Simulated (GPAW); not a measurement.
Records of electronic-structure calculations.

```json
{"subject": "Ba2SrTeO6 (R-3): the Te K absorption edge", "lattice_ang": [[3.0945, 1.7866, 4.9666], [-3.0945, 1.7866, 4.9666], [0.0, -3.5732, 4.9666]], "atoms": [["Ba", 0.7479, 0.7479, 0.7479], ["Ba", 0.2521, 0.2521, 0.2521], ["Te", 0.5, 0.5, 0.5], ["Sr", 0.0, 0.0, 0.0], ["O", 0.2825, 0.7737, 0.6716], ["O", 0.7737, 0.6716, 0.2825], ["O", 0.6716, 0.2825, 0.7737], ["O", 0.2263, 0.3284, 0.7175], ["O", 0.7175, 0.2263, 0.3284], ["O", 0.3284, 0.7175, 0.2263]], "method": "X-ray absorption from dipole matrix elements to empty bands, plane-wave PAW LDA (and 1 further level or step)", "program": "GPAW 26.7.0", "settings_of_one_run": "absorber element Te, edge K, core hole FCH, cutoff 500 eV, 4×4×4 k-mesh, smearing width 0.02 eV, charge keyword 0 e, hole distance 6.118 Å, k mesh spectrum 4×4×4, empty bands 101, broadening Gaussian full width 9.89 eV, core width tabulated 9.89 eV", "cost": "5 runs, 5.4 min in all on 4 MPI ranks of Intel Xeon Platinum 8488C (Sapphire Rapids), shared host (the runs of this entry)", "notes": "The script folds with a Gaussian, whereas the core hole’s own line is a Lorentzian, so the onset is too steep and the first peak too high. The holes are only 6.1 Å apart, so the shape is probably not converged with cell size; no larger cell was run here. The structure is a computed Materials Project entry and may be a hypothetical form.", "results": {"absorber_and_edge": "Te K, atom 3 of the ground-state input (counted from 1)", "surroundings": "6 O at 1.96 Å (octahedral, site symmetry -3)", "highest_intensity_below_24_ev": "5.2 eV above the zero, height 1.61"}}
```

[Logs are printed without paths, hosts, clocks, repeated set-up lines and the standing remarks that a program may print on its own settings, such as how far it seeks lower states.]

[Hosts, paths, dates, database ids (printed as entryN), source tags and the programs' standing remarks are cut or masked in the printed files.]

[Lists of maxima count a maximum above −3 eV only where it reaches 4 % of the highest in the window and stands out from its surroundings by 2 % of it (1.5 % where it reaches 55 %); shoulders and weaker maxima are passed over, and of the rest the first, up to two pre-edge ones and the few strongest are named.]
